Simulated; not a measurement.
In doubt: masses and optical values from hybrid runs of this build are listed as unsure (in some of the runs), which bears on the screening that GW takes from such a start.

The crystal is SnF4 (I4/mmm).

The structure is tetragonal, space group I4/mmm (No. 139). Conventional cell: a = 4.050 Å, b = 4.050 Å, c = 7.930 Å, α = 90.00°, β = 90.00°, γ = 90.00°. Nearest to Sn lie 6 F at 1.88 to 2.02 Å. Nearest to F lie 1 Sn at 1.88 Å. Nearest to F lie 2 Sn at 2.02 Å. Farther neighbours and most contacts between anions are not listed.

```yaml
crystal:
  lattice:
    - [-2.02500, 2.02500, 3.96500]
    - [2.02500, -2.02500, 3.96500]
    - [2.02500, 2.02500, -3.96500]
  atoms:
    - { symbol: Sn, position: [0.00000, 0.00000, 0.00000] }
    - { symbol: F, position: [0.23700, 0.23700, 0.00000] }
    - { symbol: F, position: [0.76300, 0.76300, 0.00000] }
    - { symbol: F, position: [0.50000, 0.00000, 0.50000] }
    - { symbol: F, position: [0.00000, 0.50000, 0.50000] }
```

The cell and positions come from the Crystallography Open Database and are kept as given unless a step says otherwise. PAW set soft_2, made with PBE.

Gaps computed with an electronic-structure code without a self-energy: HSE06 5.76 eV, r2SCAN 4.32 eV and PBE0 6.53 eV.

Estimate the G0W0@HSE06 gap with 6×6×6 mesh, 417 empty bands, screening to 200 eV, default PAW files.

About 8.08 eV: on its mesh the run moves the gap from 5.76 eV by +2.32 eV. Among the scalar-relativistic levels given, PBE0 is nearest (−1.55 eV). Bands and cutoff are finite, so the gap is not at the basis limit. The miss can reach some tenths of an eV and take either sign; the mesh is an error of its own. The many-body steps are scalar-relativistic: spin-orbit coupling is not in them.

Wall times in the study that this comes from, which may hold more runs than are used here (SnF4, 5 atoms), all on 1 × NVIDIA H100 80GB HBM3 (shared by up to 3 runs) with 3 threads of AMD EPYC 7R13 (Zen 3), shared host:

| run | level | k-mesh | cutoff | empty bands | screening cutoff | frequencies | wall time |
| --- | --- | --- | --- | --- | --- | --- | --- |
| SCF and bands | HSE06 | 6×6×6 | 420 eV | – | – | – | 32 s |
| SCF and bands | r2SCAN | 8×8×8 | 500 eV | – | – | – | 4.6 s |
| G0W0 | HSE06 | 6×6×6 | 420 eV | 417 | 200 eV | contour deformation | 1.7 min |
| SCF and bands | PBE0 | 6×6×6 | 420 eV | – | – | – | 54 s |

[Paths, hosts, dates, memory and timing lines, banners, echoed tables and standing remarks are left out of the program output.]

[Logs are printed without paths, hosts, clocks, repeated set-up lines and the standing remarks that a program may print on its own settings, such as how far it seeks lower states.]

[Runs of the session that timed out or met a known fault of the program may be left out.]

[Cells called generated may have been cut or substituted from an entry of the Crystallography Open Database or the Materials Project.]

[Hosts, paths, dates, database ids (printed as entryN), source tags and the programs' standing remarks are cut or masked in the printed files.]
